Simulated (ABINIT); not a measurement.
# CsI (Pm-3m): G0W0 with ABINIT, start to end

Wanted: ground state, empty states, screening and self-energy for CsI (Pm-3m).

Method: LDA and many-body steps on it, plane waves, in ABINIT 10.8.3.

### Step 1. The structure

It takes space group Pm-3m (No. 221, cubic). Conventional cell: a = 4.567 Å, b = 4.567 Å, c = 4.567 Å, α = 90.00°, β = 90.00°, γ = 90.00°. Nearest to Cs lie 8 I at 3.95 Å. I has 8 Cs at 3.95 Å nearest. Farther neighbours and most contacts between anions are not listed.

The cell and positions come from the Crystallography Open Database and are kept as given unless a step says otherwise. Spin-orbit coupling is left out unless a step names it.

### Step 2. Ground state

This step: ABINIT 10.8.3; DFT, LDA, plane waves, norm-conserving pseudopotentials.

The ground-state density comes first.

Contents of run.abi:

```
acell 3*1.0 Angstrom
rprim 
  4.566700000000 0.000000000000 0.000000000000
  0.000000000000 4.566700000000 0.000000000000
  0.000000000000 0.000000000000 4.566700000000
ntypat 2
znucl 55 53
natom 2
typat 1 2
xred 
  0.000000000000 0.000000000000 0.000000000000
  0.500000000000 0.500000000000 0.500000000000
pp_dirpath "pseudos"
pseudos "Cs.upf, I.upf"
ecut 31
ngkpt 4 4 4
nshiftk 1
shiftk 0 0 0
kptopt 1
chksymbreak 0
nband 13
occopt 1
tolvrs 1e-10
nstep 60
prtwf 0
optforces 0
optstress 0
indata_prefix "in"
outdata_prefix "out"
tmpdata_prefix "tmp"
```

The run is started by

```bash
OMP_NUM_THREADS=1 mpirun -n 4 abinit run.abi > log
```

Numbers of over 12 decimals in the logs are rounded to 6 here.

What it wrote:

```text
.Version 10.8.3 of ABINIT. v10.8.2 released Aug 2026.

 Symmetries : space group Pm -3 m (#221); Bravais cP (primitive cubic)
================================================================================
 Values of the parameters that define the memory need of the present run
     intxc =       0    ionmov =       0      iscf =       7    lmnmax =       8
     lnmax =       8     mgfft =      45  mpssoang =       4    mqgrid =    3001
     natom =       2  nloc_mem =       1    nspden =       1   nspinor =       1
    nsppol =       1      nsym =      48    n1xccc =    2501    ntypat =       2
    occopt =       1   xclevel =       1
-    mband =          13        mffmem =           1         mkmem =           3
       mpw =        5320          nfft =       91125          nkpt =          10
================================================================================
  Rough estimation (10% accuracy) of disk space for files :
================================================================================

--------------------------------------------------------------------------------
------------- Echo of variables that govern the present computation ------------
--------------------------------------------------------------------------------
 -outvars: echo values of preprocessed input variables --------
            acell      1.8897261259E+00  1.8897261259E+00  1.8897261259E+00 Bohr

      chksymbreak           0
             ecut      3.10000000E+01 Hartree
-          fftalg         312

              ixc       -1012
              kpt      0.00000000E+00  0.00000000E+00  0.00000000E+00
                       2.50000000E-01  0.00000000E+00  0.00000000E+00
                       5.00000000E-01  0.00000000E+00  0.00000000E+00
                       2.50000000E-01  2.50000000E-01  0.00000000E+00
                       5.00000000E-01  2.50000000E-01  0.00000000E+00
                       5.00000000E-01  5.00000000E-01  0.00000000E+00
                       2.50000000E-01  2.50000000E-01  2.50000000E-01
                       5.00000000E-01  2.50000000E-01  2.50000000E-01
                       5.00000000E-01  5.00000000E-01  2.50000000E-01
                       5.00000000E-01  5.00000000E-01  5.00000000E-01
         kptrlatt        4    0    0      0    4    0      0    0    4
          kptrlen      3.45192492E+01
P           mkmem           3
            natom           2
            nband          13
            ngfft          45      45      45
             nkpt          10
            nstep          60
             nsym          48
           ntypat           2
              occ      2.000000  2.000000  2.000000  2.000000  2.000000  2.000000
                       2.000000  2.000000  0.000000  0.000000  0.000000  0.000000
                       0.000000
        optforces           0
        optstress           0
            prtwf           0
            rprim      4.5667000000E+00  0.0000000000E+00  0.0000000000E+00
                       0.0000000000E+00  4.5667000000E+00  0.0000000000E+00
[...]
spgroup         221

           tolvrs      1.00000000E-10

             xred      0.0000000000E+00  0.0000000000E+00  0.0000000000E+00
[...]
znucl       55.00000   53.00000

================================================================================

 chkinp: Checking input parameters for consistency.

================================================================================
== DATASET  1 ==================================================================
-   mpi_nproc: 4, omp_nthreads: 1 (-1 if OMP is not activated)

--- !DatasetInfo
iteration_state: {dtset: 1, }
dimensions: {natom: 2, nkpt: 10, mband: 13, nsppol: 1, nspinor: 1, nspden: 1, mpw: 5320, }
cutoff_energies: {ecut:  31.0, pawecutdg:  -1.0, }
electrons: {nelect:   1.60000000E+01, charge:   0.00000000E+00, occopt:   1.00000000E+00, tsmear:   1.00000000E-02, }

 Real(R)+Recip(G) space primitive vectors, cartesian coordinates (Bohr,Bohr^-1):
 R(1)=  8.6298123  0.0000000  0.0000000  G(1)=  0.1158774  0.0000000  0.0000000
 R(2)=  0.0000000  8.6298123  0.0000000  G(2)=  0.0000000  0.1158774  0.0000000
 R(3)=  0.0000000  0.0000000  8.6298123  G(3)=  0.0000000  0.0000000  0.1158774
 Unit cell volume ucvol=  6.4269371E+02 bohr^3
 Angles (23,13,12)=  9.00000000E+01  9.00000000E+01  9.00000000E+01 degrees

 getcut: wavevector=  0.0000  0.0000  0.0000  ngfft=  45  45  45
         ecut(hartree)=     31.000   => boxcut(ratio)=   2.03425

--- Pseudopotential description ------------------------------------------------
- Cs Generated using ONCVPSP code by D. R. Hamann
- 55.00000   9.00000  201201                  znucl, zion, pspdat
12 -1012 3 -1 2328                            pspcod,pspxc,lmax,lloc,mmax
     nproj     2     2     2     2
  pspatm : epsatm=   21.68725381
         --- l  ekb(1:nproj) -->
[...]
pspatm: atomic psp has been read  and splines computed

- I Generated using ONCVPSP code by D. R. Hamann
- 53.00000   7.00000  180309                  znucl, zion, pspdat
12 -1012 2 -1 1182                            pspcod,pspxc,lmax,lloc,mmax
     nproj     2     2     2     0
  pspatm : epsatm=   17.18700033
         --- l  ekb(1:nproj) -->
[...]
2    4.094654    0.714134
 pspatm: atomic psp has been read  and splines computed

   6.21988066E+02                                ecore*ucvol(ha*bohr**3)
--------------------------------------------------------------------------------

_setup2: Arith. and geom. avg. npw (full set) are    5296.047    5296.008

================================================================================

--- !BeginCycle
iteration_state: {dtset: 1, }
solver: {iscf: 7, nstep: 60, nline: 4, wfoptalg: 0, }
tolerances: {tolvrs: 1.00E-10, }

     iter   Etot(hartree)      deltaE(h)  residm     vres2
 ETOT  1  -36.551302965490    -3.655E+01 1.536E-02 6.639E+01
 ETOT  2  -36.567811137688    -1.651E-02 1.413E-03 1.973E+00
 ETOT  3  -36.567904968200    -9.383E-05 6.802E-04 3.553E-01
 ETOT  4  -36.567923930794    -1.896E-05 2.493E-04 6.054E-03
 ETOT  5  -36.567924363243    -4.324E-07 1.382E-04 2.723E-05
 ETOT  6  -36.567924381809    -1.857E-08 6.628E-05 3.921E-07
 ETOT  7  -36.567924383323    -1.514E-09 2.705E-05 4.312E-08
 ETOT  8  -36.567924383469    -1.465E-10 2.088E-05 4.111E-10
 ETOT  9  -36.567924383484    -1.532E-11 5.351E-06 1.646E-10
 ETOT 10  -36.567924383486    -1.428E-12 7.317E-06 4.527E-12

 At SCF step   10       vres2   =  4.53E-12 < tolvrs=  1.00E-10 =>converged.

--- !ResultsGS
iteration_state: {dtset: 1, }
comment   : Summary of ground state results
lattice_vectors:
- [  8.6298123,   0.0000000,   0.0000000, ]
- [  0.0000000,   8.6298123,   0.0000000, ]
- [  0.0000000,   0.0000000,   8.6298123, ]
lattice_lengths: [   8.62981,    8.62981,    8.62981, ]
lattice_angles: [ 90.000,  90.000,  90.000, ] # degrees, (23, 13, 12)
lattice_volume:   6.4269371E+02
convergence: {deltae: -1.428E-12, res2:  4.527E-12, residm:  7.317E-06, diffor:  0.000E+00, }
etotal    :  -3.65679244E+01
entropy   :   0.00000000E+00
fermie    :   4.48929703E-02
cartesian_stress_tensor: null
pressure_GPa: null
xred      :
- [  0.0000E+00,   0.0000E+00,   0.0000E+00, Cs]
- [  5.0000E-01,   5.0000E-01,   5.0000E-01,  I]
cartesian_forces: null
force_length_stats: {min: null, max: null, mean: null, }

 Integrated electronic density in atomic spheres:
 ------------------------------------------------
 Atom  Sphere_radius  Integrated_density
    1        2.00000          4.46365716
    2        2.00000          2.91001893
================================================================================

 ----iterations are completed or convergence reached----

 Mean square residual over all n,k,spin=   77.325E-09; max=  73.166E-07
 reduced coordinates (array xred) for    2 atoms
       0.000000000000      0.000000000000      0.000000000000
       0.500000000000      0.500000000000      0.500000000000
 rms dE/dt=  0.0000E+00; max dE/dt=  0.0000E+00; dE/dt below (all hartree)
    1       0.000000000000      0.000000000000      0.000000000000
    2       0.000000000000      0.000000000000      0.000000000000

 cartesian coordinates (angstrom) at end:
    1      0.000000     0.000000     0.000000
    2      2.283350     2.283350     2.283350
 length scales=  1.889726125908  1.889726125908  1.889726125908 bohr
              =  1.000000000000  1.000000000000  1.000000000000 angstroms
 prteigrs : about to open file out_EIG
 Fermi (or HOMO) energy (hartree) =   0.04489   Average Vxc (hartree)=  -0.30224
 Eigenvalues (hartree) for nkpt=  10  k points:
 kpt#   1, nband= 13, wtk=  0.01563, kpt=  0.0000  0.0000  0.0000 (reduced coord)
  -0.70512   -0.35072   -0.21357   -0.21357   -0.21357    0.04165    0.04165    0.04165
   0.17439    0.19144    0.19144    0.32851    0.32851
 prteigrs : prtvol=0 or 1, do not print more k-points.

--- !EnergyTerms
iteration_state     : {dtset: 1, }
comment             : Components of total free energy in Hartree
kinetic             :  8.32094498318238E+00
hartree             :  4.03842975830547E+00
xc                  : -1.08595250136659E+01
Ewald energy        : -2.72249608835930E+01
psp_core            :  9.67783030749787E-01
local_psp           : -1.72078403199108E+01
non_local_psp       :  5.39724406144616E+00
total_energy        : -3.65679243834859E+01
total_energy_eV     : -9.95063914612861E+02
band_energy         : -3.29455891553592E+00

== END DATASET(S) ==============================================================
================================================================================

 -outvars: echo values of variables after computation  --------
           etotal     -3.6567924383E+01
            nband          13
             nkpt          10
          spgroup         221
 [... the other variables as echoed above ...]

 Calculation completed.
```

It took 8.9 s on 4 MPI ranks of Intel Xeon Platinum 8375C at 2.90GHz (Ice Lake), shared host; peak memory 0.34 GiB; 35 s of CPU time.

Numbers from this step:

```
total energy               : -995.0639 eV
gap                        : 3.524 eV
k of the valence top       : 0.5, 0.5, 0
k of the conduction bottom : 0, 0, 0
least direct gap           : 3.612 eV
```

The gap is indirect, with the least direct gap 0.09 eV higher.

### Step 3. Bands along the symmetry lines

The cheap functional maps the bands first; the places of the edges decide which points the dearer methods must see.

Contents of run.abi:

```
acell 3*1.0 Angstrom
rprim 
  4.566700000000 0.000000000000 0.000000000000
  0.000000000000 4.566700000000 0.000000000000
  0.000000000000 0.000000000000 4.566700000000
ntypat 2
znucl 55 53
natom 2
typat 1 2
xred 
  0.000000000000 0.000000000000 0.000000000000
  0.500000000000 0.500000000000 0.500000000000
pp_dirpath "pseudos"
pseudos "Cs.upf, I.upf"
ecut 31
iscf -2
irdden 1
kptopt 0
nkpt 50
kpt 
  0.00000000 0.00000000 0.00000000
  0.00000000 0.06250000 0.00000000
  0.00000000 0.12500000 0.00000000
  0.00000000 0.18750000 0.00000000
  0.00000000 0.25000000 0.00000000
  0.00000000 0.31250000 0.00000000
  0.00000000 0.37500000 0.00000000
  0.00000000 0.43750000 0.00000000
  0.00000000 0.50000000 0.00000000
  0.06250000 0.50000000 0.00000000
  0.12500000 0.50000000 0.00000000
  0.18750000 0.50000000 0.00000000
  0.25000000 0.50000000 0.00000000
  0.31250000 0.50000000 0.00000000
  0.37500000 0.50000000 0.00000000
  0.43750000 0.50000000 0.00000000
  0.50000000 0.50000000 0.00000000
  0.43750000 0.43750000 0.00000000
  0.37500000 0.37500000 0.00000000
  0.31250000 0.31250000 0.00000000
  0.25000000 0.25000000 0.00000000
  0.18750000 0.18750000 0.00000000
  0.12500000 0.12500000 0.00000000
  0.06250000 0.06250000 0.00000000
  0.00000000 0.00000000 0.00000000
  0.06250000 0.06250000 0.06250000
  0.12500000 0.12500000 0.12500000
  0.18750000 0.18750000 0.18750000
  0.25000000 0.25000000 0.25000000
  0.31250000 0.31250000 0.31250000
  0.37500000 0.37500000 0.37500000
  0.43750000 0.43750000 0.43750000
  0.50000000 0.50000000 0.50000000
  0.43750000 0.50000000 0.43750000
  0.37500000 0.50000000 0.37500000
  0.31250000 0.50000000 0.31250000
  0.25000000 0.50000000 0.25000000
  0.18750000 0.50000000 0.18750000
  0.12500000 0.50000000 0.12500000
  0.06250000 0.50000000 0.06250000
  0.00000000 0.50000000 0.00000000
  0.50000000 0.50000000 0.50000000
  0.50000000 0.50000000 0.43750000
  0.50000000 0.50000000 0.37500000
  0.50000000 0.50000000 0.31250000
  0.50000000 0.50000000 0.25000000
  0.50000000 0.50000000 0.18750000
  0.50000000 0.50000000 0.12500000
  0.50000000 0.50000000 0.06250000
  0.50000000 0.50000000 0.00000000
istwfk *1
nband 15
nbdbuf 2
tolwfr 1e-08
nstep 40
prtwf 0
prtvol 0
indata_prefix "in"
outdata_prefix "out"
tmpdata_prefix "tmp"
```

What it wrote:

```text
.Version 10.8.3 of ABINIT. v10.8.2 released Aug 2026.

 Symmetries : space group Pm -3 m (#221); Bravais cP (primitive cubic)
[... echo of the input left out ...]
== DATASET  1 ==================================================================
-   mpi_nproc: 4, omp_nthreads: 1 (-1 if OMP is not activated)

--- !DatasetInfo
iteration_state: {dtset: 1, }
dimensions: {natom: 2, nkpt: 50, mband: 15, nsppol: 1, nspinor: 1, nspden: 1, mpw: 5400, }
cutoff_energies: {ecut:  31.0, pawecutdg:  -1.0, }
electrons: {nelect:   1.60000000E+01, charge:   0.00000000E+00, occopt:   1.00000000E+00, tsmear:   1.00000000E-02, }

 Real(R)+Recip(G) space primitive vectors, cartesian coordinates (Bohr,Bohr^-1):
 R(1)=  8.6298123  0.0000000  0.0000000  G(1)=  0.1158774  0.0000000  0.0000000
 R(2)=  0.0000000  8.6298123  0.0000000  G(2)=  0.0000000  0.1158774  0.0000000
 R(3)=  0.0000000  0.0000000  8.6298123  G(3)=  0.0000000  0.0000000  0.1158774
 Unit cell volume ucvol=  6.4269371E+02 bohr^3
 Angles (23,13,12)=  9.00000000E+01  9.00000000E+01  9.00000000E+01 degrees

 getcut: wavevector=  0.0000  0.0000  0.0000  ngfft=  45  45  45
         ecut(hartree)=     31.000   => boxcut(ratio)=   2.03425

--- Pseudopotential description ------------------------------------------------
- Cs Generated using ONCVPSP code by D. R. Hamann
- 55.00000   9.00000  201201                  znucl, zion, pspdat
12 -1012 3 -1 2328                            pspcod,pspxc,lmax,lloc,mmax
     nproj     2     2     2     2
  pspatm : epsatm=   21.68725381
         --- l  ekb(1:nproj) -->
             0    6.247599    0.778427
             1    6.343167    0.797067
             2    3.778962    0.917083
[...]
pspatm: atomic psp has been read  and splines computed

- I Generated using ONCVPSP code by D. R. Hamann
- 53.00000   7.00000  180309                  znucl, zion, pspdat
12 -1012 2 -1 1182                            pspcod,pspxc,lmax,lloc,mmax
     nproj     2     2     2     0
  pspatm : epsatm=   17.18700033
         --- l  ekb(1:nproj) -->
[...]
pspatm: atomic psp has been read  and splines computed

--------------------------------------------------------------------------------

================================================================================
 prteigrs : about to open file out_EIG
 Non-SCF case, kpt    1 (  0.00000  0.00000  0.00000), residuals and eigenvalues=
  7.41E-09  7.78E-09  3.68E-09  5.34E-09  4.90E-09  3.58E-09  5.44E-09  8.18E-09
  5.53E-09  3.30E-09  9.59E-09  8.47E-09  9.68E-09  2.54E-08  2.38E-06
 -7.0512E-01 -3.5072E-01 -2.1357E-01 -2.1357E-01 -2.1357E-01  4.1655E-02
  4.1655E-02  4.1655E-02  1.7439E-01  1.9144E-01  1.9144E-01  3.2851E-01
[...]
Non-SCF case, kpt    2 (  0.00000  0.06250  0.00000), residuals and eigenvalues=
  9.01E-09  8.62E-09  8.49E-09  2.23E-09  7.77E-09  8.88E-09  7.24E-09  8.80E-09
[...]
9.92E-09  8.27E-09  4.15E-09  4.05E-09  8.19E-09  8.80E-09  7.61E-09  7.28E-09
  7.53E-09  4.63E-09  5.06E-09  8.04E-09  7.55E-09  9.18E-09  3.04E-08
[...]
Non-SCF case, kpt   49 (  0.50000  0.50000  0.06250), residuals and eigenvalues=
[...]
Non-SCF case, kpt   50 (  0.50000  0.50000  0.00000), residuals and eigenvalues=
[...]
-7.0335E-01 -3.4451E-01 -2.2774E-01 -2.2774E-01 -2.0957E-01  1.2860E-02
  1.2860E-02  4.4893E-02  1.9197E-01  2.1882E-01  2.6505E-01  2.6505E-01
[...]
--- !ResultsGS
iteration_state: {dtset: 1, }
comment   : Summary of ground state results
lattice_vectors:
- [  8.6298123,   0.0000000,   0.0000000, ]
- [  0.0000000,   8.6298123,   0.0000000, ]
- [  0.0000000,   0.0000000,   8.6298123, ]
lattice_lengths: [   8.62981,    8.62981,    8.62981, ]
lattice_angles: [ 90.000,  90.000,  90.000, ] # degrees, (23, 13, 12)
lattice_volume:   6.4269371E+02
convergence: {deltae:  0.000E+00, res2:  0.000E+00, residm:  9.965E-09, diffor:  0.000E+00, }
etotal    :  -3.65679244E+01
entropy   :   0.00000000E+00
fermie    :   4.48929703E-02
cartesian_stress_tensor: null
pressure_GPa: null
xred      :
- [  0.0000E+00,   0.0000E+00,   0.0000E+00, Cs]
- [  5.0000E-01,   5.0000E-01,   5.0000E-01,  I]
cartesian_forces: null
force_length_stats: {min: null, max: null, mean: null, }

 Integrated electronic density in atomic spheres:
 ------------------------------------------------
 Atom  Sphere_radius  Integrated_density
[...]
================================================================================

 ----iterations are completed or convergence reached----

 Mean square residual over all n,k,spin=   71.830E-10; max=  99.650E-10
 reduced coordinates (array xred) for    2 atoms
       0.000000000000      0.000000000000      0.000000000000
       0.500000000000      0.500000000000      0.500000000000

 cartesian coordinates (angstrom) at end:
    1      0.000000     0.000000     0.000000
    2      2.283350     2.283350     2.283350
 length scales=  1.889726125908  1.889726125908  1.889726125908 bohr
              =  1.000000000000  1.000000000000  1.000000000000 angstroms
 prteigrs : about to open file out_EIG
 Eigenvalues (hartree) for nkpt=  50  k points:
 kpt#   1, nband= 15, wtk=  1.00000, kpt=  0.0000  0.0000  0.0000 (reduced coord)
[...]
kpt#   2, nband= 15, wtk=  1.00000, kpt=  0.0000  0.0625  0.0000 (reduced coord)
[...]
kpt#   3, nband= 15, wtk=  1.00000, kpt=  0.0000  0.1250  0.0000 (reduced coord)
[...]
kpt#  49, nband= 15, wtk=  1.00000, kpt=  0.5000  0.5000  0.0625 (reduced coord)
  -0.70332   -0.34437   -0.22758   -0.22758   -0.21013    0.01218    0.01218    0.04228
   0.19475    0.22325    0.26572    0.26572    0.38597    0.38598    0.39419
 kpt#  50, nband= 15, wtk=  1.00000, kpt=  0.5000  0.5000  0.0000 (reduced coord)
  -0.70335   -0.34451   -0.22774   -0.22774   -0.20957    0.01286    0.01286    0.04489
   0.19197    0.21882    0.26505    0.26505    0.38700    0.38729    0.39435

== END DATASET(S) ==============================================================
================================================================================

 -outvars: echo values of variables after computation  --------
            nband          15
             nkpt          50
          spgroup         221
 [... the other variables as echoed above ...]

 Calculation completed.
```

The job ended after 24 s (4 MPI ranks; peak memory 0.35 GiB).

This step gave:

| Item | Value |
| --- | --- |
| gap | 3.524 eV |
| k of the valence top | 0.5, 0.5, 0 |
| k of the conduction bottom | 0, 0, 0 |
| least direct gap | 3.612 eV |

The gap is 3.524 eV, as in the run before at this level.

The electronic bands at the labelled points (eV, zero at the top of the highest filled band; v1 is the highest filled band, c1 the lowest empty one):

```tsv
point	v4	v3	v2	v1	c1	c2	c3	c4
Γ	-7.03	-0.09	-0.09	-0.09	3.52	3.99	3.99	7.72
halfway	-7.00	-0.98	-0.17	-0.17	4.35	4.70	5.24	7.57
X	-6.97	-1.62	-0.25	-0.25	5.01	6.23	6.50	6.58
halfway	-6.95	-1.25	-0.60	-0.13	4.73	5.33	6.67	6.70
M	-6.92	-0.87	-0.87	0.00	4.00	4.73	5.99	5.99
halfway	-6.97	-0.99	-0.56	-0.15	4.80	4.99	5.89	6.65
Γ	-7.03	-0.09	-0.09	-0.09	3.52	3.99	3.99	7.72
halfway	-7.10	-0.75	-0.71	-0.71	5.79	5.79	5.93	6.12
R	-7.30	-1.34	-1.34	-1.34	6.96	6.96	6.96	7.75
halfway	-7.14	-1.16	-0.86	-0.49	5.29	5.67	5.77	7.22
X	-6.97	-1.62	-0.25	-0.25	5.01	6.23	6.50	6.58
jump to R	-7.30	-1.34	-1.34	-1.34	6.96	6.96	6.96	7.75
halfway	-7.12	-1.11	-1.11	-0.77	5.13	6.22	6.29	6.29
M	-6.92	-0.87	-0.87	0.00	4.00	4.73	5.99	5.99
```

[end of part 1 of 2]

[Paths, hosts, dates, memory and timing lines, banners, echoed tables and standing remarks are left out of the program output.]

[Logs are printed without paths, hosts, clocks, repeated set-up lines and the standing remarks that a program may print on its own settings, such as how far it seeks lower states.]

[Runs of the session that timed out or met a known fault of the program may be left out.]

[Hosts, paths, dates, database ids (printed as entryN), source tags and the programs' standing remarks are cut or masked in the printed files.]

[G0W0 gaps are taken among the corrected bands and points alone; a level outside them can change the order at an edge.]

[Where the unnamed code stands beside ABINIT at settings called matched, ABINIT's density can come from a denser mesh and the files from another edition; pairs whose starting gaps differed by over 0.03 eV were left out, so agreement reads better than it is.]
